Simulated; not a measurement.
**LaOF (P4/nmm): the host for defect calculations**

Aim: the runs on the perfect crystal LaOF (P4/nmm) that a defect calculation needs first.

Main program and level: unnamed code; plane-wave PAW DFT, r2SCAN; relaxation of the defect-free supercell from random displacements, a test of the host's stability; PAW set soft_1.

### 1. Set-up

Symmetry: P4/nmm, No. 129, tetragonal system. Conventional cell: a = 4.077 Å, b = 4.077 Å, c = 5.826 Å, α = 90.00°, β = 90.00°, γ = 90.00°. Nearest to La lie 4 O at 2.39 Å and 4 F at 2.63 Å. Nearest to O lie 4 La at 2.39 Å. Nearest to F lie 4 La at 2.63 Å. Farther neighbours and most contacts between anions are not listed.

### 2. Defect free supercell relaxed from displaced atoms

The input displaces the atoms at random before the relaxation, so that it can leave a symmetric saddle if there is one.

pristine.rattled/input.yaml reads:

```yaml
crystal:
  lattice:
    - [-4.0767875945, 4.0767875945, 5.8257865534]
    - [4.0767875945, -4.0767875945, 5.8257865534]
    - [4.0767875945, 4.0767875945, -5.8257865534]
  atoms:
    - { symbol: La, position: [0.3577857951, 0.1077857951, 0.75] }
    - { symbol: La, position: [0.3577857951, 0.6077857951, 0.25] }
    - { symbol: La, position: [0.8577857951, 0.1077857951, 0.25] }
    - { symbol: La, position: [0.8577857951, 0.6077857951, 0.75] }
    - { symbol: La, position: [0.3922142049, 0.1422142049, 0.25] }
    - { symbol: La, position: [0.3922142049, 0.6422142049, 0.75] }
    - { symbol: La, position: [0.8922142049, 0.1422142049, 0.75] }
    - { symbol: La, position: [0.8922142049, 0.6422142049, 0.25] }
    - { symbol: O, position: [0.25, 0.25, 0.0] }
    - { symbol: O, position: [0.25, 0.75, 0.5] }
    - { symbol: O, position: [0.75, 0.25, 0.5] }
    - { symbol: O, position: [0.75, 0.75, 0.0] }
    - { symbol: O, position: [0.0, 0.0, 0.5] }
    - { symbol: O, position: [0.0, 0.5, 0.0] }
    - { symbol: O, position: [0.5, 0.0, 0.0] }
    - { symbol: O, position: [0.5, 0.5, 0.5] }
    - { symbol: F, position: [0.25, 0.25, 0.5] }
    - { symbol: F, position: [0.25, 0.75, 0.0] }
    - { symbol: F, position: [0.75, 0.25, 0.0] }
    - { symbol: F, position: [0.75, 0.75, 0.5] }
    - { symbol: F, position: [0.0, 0.0, 0.0] }
    - { symbol: F, position: [0.0, 0.5, 0.5] }
    - { symbol: F, position: [0.5, 0.0, 0.5] }
    - { symbol: F, position: [0.5, 0.5, 0.0] }
basis:
  ecutwfc: 500
  xc_grid: 2
hamiltonian:
  xc: r2scan
  pseudopotentials: { kind: paw, paw: { folder: soft_1 } }
kpoints:
  mp_grid: { grid: [1, 1, 1], shift: [0.25, 0.25, 0.25] }
scf:
  occupations: { method: fermi_dirac, width: 0.01 }
  max_iter: 80
output:
  forces: true
relax:
  f_tol: 0.01
  max_steps: 120
  random_displacement: { amplitude: 0.08, seed: 2436 }
checkpoint:
  write: "../pristine.rattled.run"
  compress: false
  write_wavefunctions: false
  write_every: 100000
```

Started as:

```
dft run input.yaml --threads 4 --pin off --max-ram 7536MiB --backend cpu --events-out ev --progress --plain --runs-dir out
```

Numbers of over 12 decimals in the logs are rounded to 6 here.

The program printed:

```text
[... repeated set-up lines and file paths are left out, and long positions are rounded to six places ...]
Engine: dft, aarch64-unknown-linux-gnu
Pseudopotentials: kind: paw
Pseudopotential: La, paw, valence charge 11, recommended cutoff 500 eV (meta_gga), soft_1/La.paw
Pseudopotential: O, paw, valence charge 6, recommended cutoff 500 eV (meta_gga), soft_1/O.paw
Pseudopotential: F, paw, valence charge 7, recommended cutoff 500 eV (meta_gga), soft_1/F.paw
Functional definition: r2SCAN
  parameter k0 = 0.174
  parameter k1 = 0.065
  parameter a1 = 4.9479
  exchange = r2scan_x(k0 = k0, k1 = k1, a1 = a1)
  correlation = r2scan_c
Crystal: 24 atoms, lattice volume = 387.303 Å³
Basis set: ecut = 500 eV, 9825 PW (Γ), exchange–correlation on 120×120×120 points (8 copies of the dense FFT grid, shifted against one another)
Bands: 120, of which v1, the nominal top of the filled ones, is band 96 counted from 1 (95 counted from 0)
Symmetry: 1 space group operations
k-points: 1
Non-local potential: La, projectors of the file, l = 0: 3, l = 1: 2, l = 2: 2, l = 3: 3
Non-local potential: O, projectors of the file, l = 0: 2, l = 1: 2, l = 2: 1
Non-local potential: F, projectors of the file, l = 0: 2, l = 1: 2, l = 2: 1
PAW form: soft (Blöchl's): semilocal exchange-correlation on the pseudo side does not see the compensation charge
PAW frozen core: La, regenerated for the run's functional (the file was generated under x = pbe(κ = 0.804, μ = 0.219515), c = pbe(β = 0.066725))
PAW frozen core: O, regenerated for the run's functional (the file was generated under x = pbe(κ = 0.804, μ = 0.219515), c = pbe(β = 0.066725))
PAW frozen core: F, regenerated for the run's functional (the file was generated under x = pbe(κ = 0.804, μ = 0.219515), c = pbe(β = 0.066725))
PAW one-centre angular grid: La, 974 points (default); XC on 160 Gauss nodes
PAW one-centre angular grid: O, 302 points (default); XC on 160 Gauss nodes
PAW one-centre angular grid: F, 302 points (default); XC on 160 Gauss nodes
Initial density: superposition of atomic densities (chi_scale 0.1, normalization cell, long waves kept (reshape's long-wave potential 0.13 eV rms))
Initial wavefunctions: pseudopotential atomic-orbital guess
Functional: x = r2scan, c = r2scan; τ floored in thin density (d = 2e-4 eV/Å³)
SCF iter   1: F=—  HF=-61243.923564 eV  |F-HF|=—  |Δ(HF+E_count)|=         —  Δρ=2.33e-1  dr2=2.87e2  dr2_τ=6.48e0  ethr=3.10e-3  ⟨swp⟩=7.0  Hψ=535  notcnv=0
preconditioner: auto → Resta (q_TF=auto, 2.427 Å⁻¹)  ε∞=5.4  [insulator: Δε(μ)=0.346 eV  Ē_g=12.001 eV  σ=0.010 eV  W_gap=1.00  n_scr=96 (ndim 8)  ℏωp=25.0 eV  f_vac=0.000  D(μ)=0.00/eV (n_scr^D=0)  ε∞_Penn≈5.4]
SCF iter   2: F=—  HF=-61210.931360 eV  |F-HF|=—  |Δ(HF+E_count)|=    3.30e1  Δρ=1.26e-1  dr2=3.82e1  dr2_τ=6.02e0  ethr=3.10e-3  ⟨swp⟩=14.0  Hψ=792  notcnv=0  defer=17
SCF iter   3: F=—  HF=-61202.847124 eV  |F-HF|=—  |Δ(HF+E_count)|=    8.08e0  Δρ=4.32e-2  dr2=8.29e0  dr2_τ=2.91e-1  ethr=3.10e-3  ⟨swp⟩=4.0  Hψ=228  notcnv=0  defer=11
automatic band count: iteration 3 solves 111 bands in place of 120: the levels show a gap, and the empty bands left out lie too high to hold charge; the band table lists the bands solved (type scf.n_extra_bands for more)
SCF iter   4: F=—  HF=-61202.102411 eV  |F-HF|=—  |Δ(HF+E_count)|=   7.45e-1  Δρ=1.68e-2  dr2=2.12e0  dr2_τ=8.65e-2  ethr=3.10e-3  ⟨swp⟩=8.0  Hψ=243  notcnv=0  defer=11
SCF iter   5: F=—  HF=-61201.651407 eV  |F-HF|=—  |Δ(HF+E_count)|=   4.51e-1  Δρ=1.03e-2  dr2=5.21e-1  dr2_τ=1.65e-2  ethr=1.11e-3  ⟨swp⟩=8.0  Hψ=218  notcnv=0  defer=11
SCF iter   6: F=—  HF=-61201.525769 eV  |F-HF|=—  |Δ(HF+E_count)|=   1.26e-1  Δρ=6.08e-3  dr2=1.24e-1  dr2_τ=1.17e-2  ethr=2.71e-4  ⟨swp⟩=10.0  Hψ=217  notcnv=0  defer=11
SCF iter   7: F=—  HF=-61201.499370 eV  |F-HF|=—  |Δ(HF+E_count)|=   2.64e-2  Δρ=1.06e-3  dr2=6.82e-3  dr2_τ=1.22e-4  ethr=6.48e-5  ⟨swp⟩=4.0  Hψ=221  notcnv=0  defer=11
SCF iter   8: F=—  HF=-61201.499516 eV  |F-HF|=—  |Δ(HF+E_count)|=   1.46e-4  Δρ=4.41e-4  dr2=5.15e-4  dr2_τ=4.17e-5  ethr=3.55e-6  ⟨swp⟩=7.0  Hψ=217  notcnv=0  defer=11
SCF iter   9: F=—  HF=-61201.498802 eV  |F-HF|=—  |Δ(HF+E_count)|=   7.13e-4  Δρ=1.91e-4  dr2=1.26e-4  dr2_τ=1.07e-5  ethr=2.68e-7  ⟨swp⟩=4.0  Hψ=299  notcnv=0  defer=11
SCF iter  10: F=—  HF=-61201.498795 eV  |F-HF|=—  |Δ(HF+E_count)|=   7.44e-6  Δρ=4.66e-5  dr2=1.05e-5  dr2_τ=3.41e-7  ethr=6.57e-8  ⟨swp⟩=2.0  Hψ=182  notcnv=0  defer=11
SCF iter  11: F=-61201.498795 eV  HF=-61201.498796 eV  |F-HF|=1.41e-6  |Δ(HF+E_count)|=   1.46e-6  Δρ=2.55e-5  dr2=2.27e-6  dr2_τ=1.75e-7  ethr=1.30e-9  ⟨swp⟩=4.0  Hψ=403  notcnv=0
SCF 1 converged in 11 iterations: F = -61201.498795 eV  dr2 = 2.27e-6
  greatest PAW one-centre occupation: 0.967 electrons in one spin orbital (limit 2), on the La atom at site 2 (counted from 0), in its partial waves of l = 0
relax step   1: F+E_penalty+E_count = -61201.49879504 eV  Δ(F+E_penalty+E_count) = +0.000e0 eV  max|allowed force component| = 9.880e-1 eV/Å  Δτ_max = 0.0000 Å  (11 SCF iters, dr2 threshold 2.50e-6 eV, accepted)
[... the SCF cycles and remarks between the steps are left out from here to the last step ...]
relax step   2: F+E_penalty+E_count = -61201.35094006 eV  Δ(F+E_penalty+E_count) = +1.479e-1 eV  max|allowed force component| = 1.933e0 eV/Å  Δτ_max = 0.1909 Å  (7 SCF iters, dr2 threshold 6.10e-5 eV, rejected (line search))
relax step   3: F+E_penalty+E_count = -61202.08093908 eV  Δ(F+E_penalty+E_count) = -5.821e-1 eV  max|allowed force component| = 2.223e-2 eV/Å  Δτ_max = 0.0892 Å  (9 SCF iters, accepted)
SCF iter   1: F=—  HF=-61202.080424 eV  |F-HF|=—  |Δ(HF+E_count)|=         —  Δρ=6.30e-4  dr2=6.50e-4  dr2_τ=1.04e-2  ethr=4.36e-6  ⟨swp⟩=3.0  Hψ=232  notcnv=0  defer=11
automatic band count: iteration 1 solves 111 bands in place of 120: the levels show a gap, and the empty bands left out lie too high to hold charge; the band table lists the bands solved (type scf.n_extra_bands for more)
SCF iter   2: F=—  HF=-61202.081925 eV  |F-HF|=—  |Δ(HF+E_count)|=   1.50e-3  Δρ=2.40e-4  dr2=1.02e-4  dr2_τ=1.61e-5  ethr=3.39e-7  ⟨swp⟩=2.0  Hψ=220  notcnv=0  defer=11
SCF iter   3: F=—  HF=-61202.081916 eV  |F-HF|=—  |Δ(HF+E_count)|=   8.94e-6  Δρ=6.36e-5  dr2=7.61e-6  dr2_τ=1.34e-6  ethr=5.32e-8  ⟨swp⟩=2.0  Hψ=183  notcnv=0  defer=11
SCF iter   4: F=—  HF=-61202.081243 eV  |F-HF|=—  |Δ(HF+E_count)|=   6.74e-4  Δρ=2.08e-5  dr2=1.18e-6  dr2_τ=1.58e-7  ethr=3.96e-9  ⟨swp⟩=2.0  Hψ=188  notcnv=0  defer=11
SCF iter   5: F=—  HF=-61202.081243 eV  |F-HF|=—  |Δ(HF+E_count)|=   8.40e-8  Δρ=7.36e-6  dr2=1.31e-7  dr2_τ=1.70e-8  ethr=6.12e-10  ⟨swp⟩=2.0  Hψ=180  notcnv=0  defer=11
SCF iter   6: F=-61202.081243 eV  HF=-61202.081243 eV  |F-HF|=2.42e-9  |Δ(HF+E_count)|=   4.85e-8  Δρ=1.92e-6  dr2=8.93e-9  dr2_τ=1.18e-9  ethr=5.21e-11  ⟨swp⟩=4.0  Hψ=395  notcnv=0
SCF 4 converged in 6 iterations: F = -61202.081243 eV  dr2 = 8.93e-9
relax step   4: F+E_penalty+E_count = -61202.08124275 eV  Δ(F+E_penalty+E_count) = -3.037e-4 eV  max|allowed force component| = 7.781e-4 eV/Å  Δτ_max = 0.0059 Å  (6 SCF iters, accepted)
iter 1 solved again at ethr=4.71e-12 eV; its pass at ethr=3.10e-3 eV (dr2=9.04e-9 eV) is discarded
SCF iter   1: F=—  HF=-61202.081243 eV  |F-HF|=—  |Δ(HF+E_count)|=         —  Δρ=1.92e-6  dr2=8.91e-9  dr2_τ=1.17e-9  ethr=4.71e-12  ⟨swp⟩=1.0  Hψ=479  notcnv=0  defer=20
SCF iter   2: F=-61202.081243 eV  HF=-61202.081243 eV  |F-HF|=2.30e-9  |Δ(HF+E_count)|=   2.63e-9  Δρ=9.15e-7  dr2=2.52e-9  dr2_τ=2.20e-10  ethr=4.64e-12  ⟨swp⟩=3.0  Hψ=308  notcnv=0
SCF 5 converged in 2 iterations: F = -61202.081243 eV  dr2 = 2.52e-9
SCF converged after 2 iterations
Free energy (F): -61202.081243 eV
Harris-Foulkes:  -61202.081243 eV  (|F-HF|=2.30e-9)
Internal energy: -61202.081243 eV  (E = F + TS)
E sigma→0 (E₀):  -61202.081243 eV
Fermi energy:    10.264404 eV
--- Per-component energies (eV) ---
  E_band       = -527.884638
  E_kinetic    = 4451.051695
  E_local      = -9800.180408  (includes V_loc(G=0)·N_el)
  E_nonlocal   = 1791.173604
  E_hartree    = 3697.428778
  E_xc         = -2276.564106
  E_vxc        = -2999.306755  (∫ρ·V_xc dr)
  E_paw        = -46484.570892  (= ΣΔE_a)
  E_vpaw       = -1549.250426  (= ΣTr[D̂ρ^β])
  E_aug_tail   = 0.004246  (compensation charges beyond the density's cutoff)
  E_vtau       = 183.765758  (kinetic-family band-sum trace: ∫τ·v_τ [+ j·A + Jᵃ·Aᵃ] dr)
  E_ewald      = -12580.463282
  E_core_change = 0.039121  (= ΣΔE_core)
  E_smearing   = -0.000000  (= −TS)
  E_closure    = 0.000000  (closes the sum)
  Σ components = -61202.081243   (vs F -61202.081243, Δ=0.00e0)
--- Forces (eV/Å), atoms counted from 1 ---
  atom   1  La     0.00001330     0.00030264    -0.00016224
  atom   2  La    -0.00012248     0.00027664     0.00003801
  atom   3  La    -0.00008569     0.00039225    -0.00008825
  atom   4  La    -0.00007469     0.00036120    -0.00004569
  atom   5  La     0.00015160     0.00006217     0.00006172
  atom   6  La     0.00000827     0.00028464     0.00017551
  atom   7  La     0.00010414     0.00019770    -0.00006756
  atom   8  La    -0.00003968     0.00017690     0.00008330
  atom   9  O      0.00016273     0.00054969    -0.00007465
  atom  10  O     -0.00000669     0.00015577    -0.00016759
  atom  11  O      0.00012571     0.00002577    -0.00017601
  atom  12  O      0.00004926     0.00039753     0.00000145
  atom  13  O      0.00030803     0.00030923    -0.00031725
  atom  14  O     -0.00016147     0.00014846    -0.00016678
  atom  15  O     -0.00013657     0.00019169    -0.00001377
  atom  16  O      0.00023624     0.00029553     0.00004037
  atom  17  F     -0.00043672    -0.00038672    -0.00012053
  atom  18  F      0.00017149     0.00010949    -0.00013562
  atom  19  F      0.00017709     0.00014338    -0.00002074
  atom  20  F     -0.00046438    -0.00033353    -0.00012085
  atom  21  F     -0.00026610    -0.00041709     0.00008277
  atom  22  F      0.00005902     0.00017178    -0.00006297
  atom  23  F      0.00014360     0.00037047    -0.00017692
  atom  24  F     -0.00024212    -0.00065651    -0.00003165
  max |Σ_I F_I| component: 3.13e-3 eV/Å
--- Relaxed structure (4 steps of the walk, 3 accepted, 0 SCFs on fresh bases) ---
  F+E_penalty+E_count = -61202.08124275 eV   max|allowed force component| = 7.781e-4 eV/Å
  atoms:
    - { symbol: La, position: [0.356169, 0.107632, 0.748885] }
    - { symbol: La, position: [0.356165, 0.607630, 0.248887] }
    - { symbol: La, position: [0.856164, 0.107631, 0.248882] }
    - { symbol: La, position: [0.856163, 0.607632, 0.748886] }
    - { symbol: La, position: [0.390986, 0.142446, 0.248884] }
    - { symbol: La, position: [0.390982, 0.642447, 0.748885] }
    - { symbol: La, position: [0.890987, 0.142450, 0.748882] }
    - { symbol: La, position: [0.890986, 0.642452, 0.248888] }
    - { symbol: O, position: [0.248556, 0.250027, -0.001140] }
    - { symbol: O, position: [0.248587, 0.750043, 0.498903] }
    - { symbol: O, position: [0.748588, 0.250041, 0.498900] }
    - { symbol: O, position: [0.748555, 0.750027, -0.001135] }
    - { symbol: O, position: [-0.001423, 3.0501013145722844e-5, 0.498862] }
    - { symbol: O, position: [-0.001415, 0.500055, -0.001096] }
    - { symbol: O, position: [0.498582, 5.1743668871923054e-5, -0.001099] }
    - { symbol: O, position: [0.498569, 0.500024, 0.498864] }
    - { symbol: F, position: [0.248605, 0.250096, 0.498961] }
    - { symbol: F, position: [0.248555, 0.750013, -0.001169] }
    - { symbol: F, position: [0.748553, 0.250011, -0.001171] }
    - { symbol: F, position: [0.748604, 0.750098, 0.498962] }
    - { symbol: F, position: [-0.001396, 6.17218287997135e-5, -0.001045] }
    - { symbol: F, position: [-0.001469, 0.500024, 0.498834] }
    - { symbol: F, position: [0.498527, 2.1727774995936814e-5, 0.498822] }
    - { symbol: F, position: [0.498617, 0.500065, -0.001034] }
```

Elapsed: 39 s, on 4 threads of Arm Neoverse N1, shared host; peak memory 0.82 GiB.

The steps of the relaxation:

```tsv
step	energy less that of the first step (eV)	largest force component (eV/Å)
1	0.0000	0.9880
2	0.1479	1.9333
3	-0.5821	0.0222
4	-0.5824	0.0008
```

Relaxation step 2 was tried and not accepted.

The relaxation ends 24 meV an atom lower than the displaced start, with a largest force component of 7.8e-4 eV/Å.

### 3. Outcome

- symmetric supercell less the displaced and relaxed one: 0.000 eV

In words: The energy fell by 0.582 eV from the randomly displaced start; the atoms end within 0.005 Å of the sites as typed, once the mean shift is taken out. The displaced cell ends within 0.01 eV of the symmetric one, so no lower structure shows in this supercell. All at zero temperature.

[Logs are printed without paths, hosts, clocks, repeated set-up lines and the standing remarks that a program may print on its own settings, such as how far it seeks lower states.]

[Hosts, paths, dates, database ids (printed as entryN), source tags and the programs' standing remarks are cut or masked in the printed files.]

[Runs of the host that timed out are not shown.]

[For some hosts the program warned that the k-mesh of the response run may be too coarse for force constants and the static dielectric constant; such warnings are not always shown.]
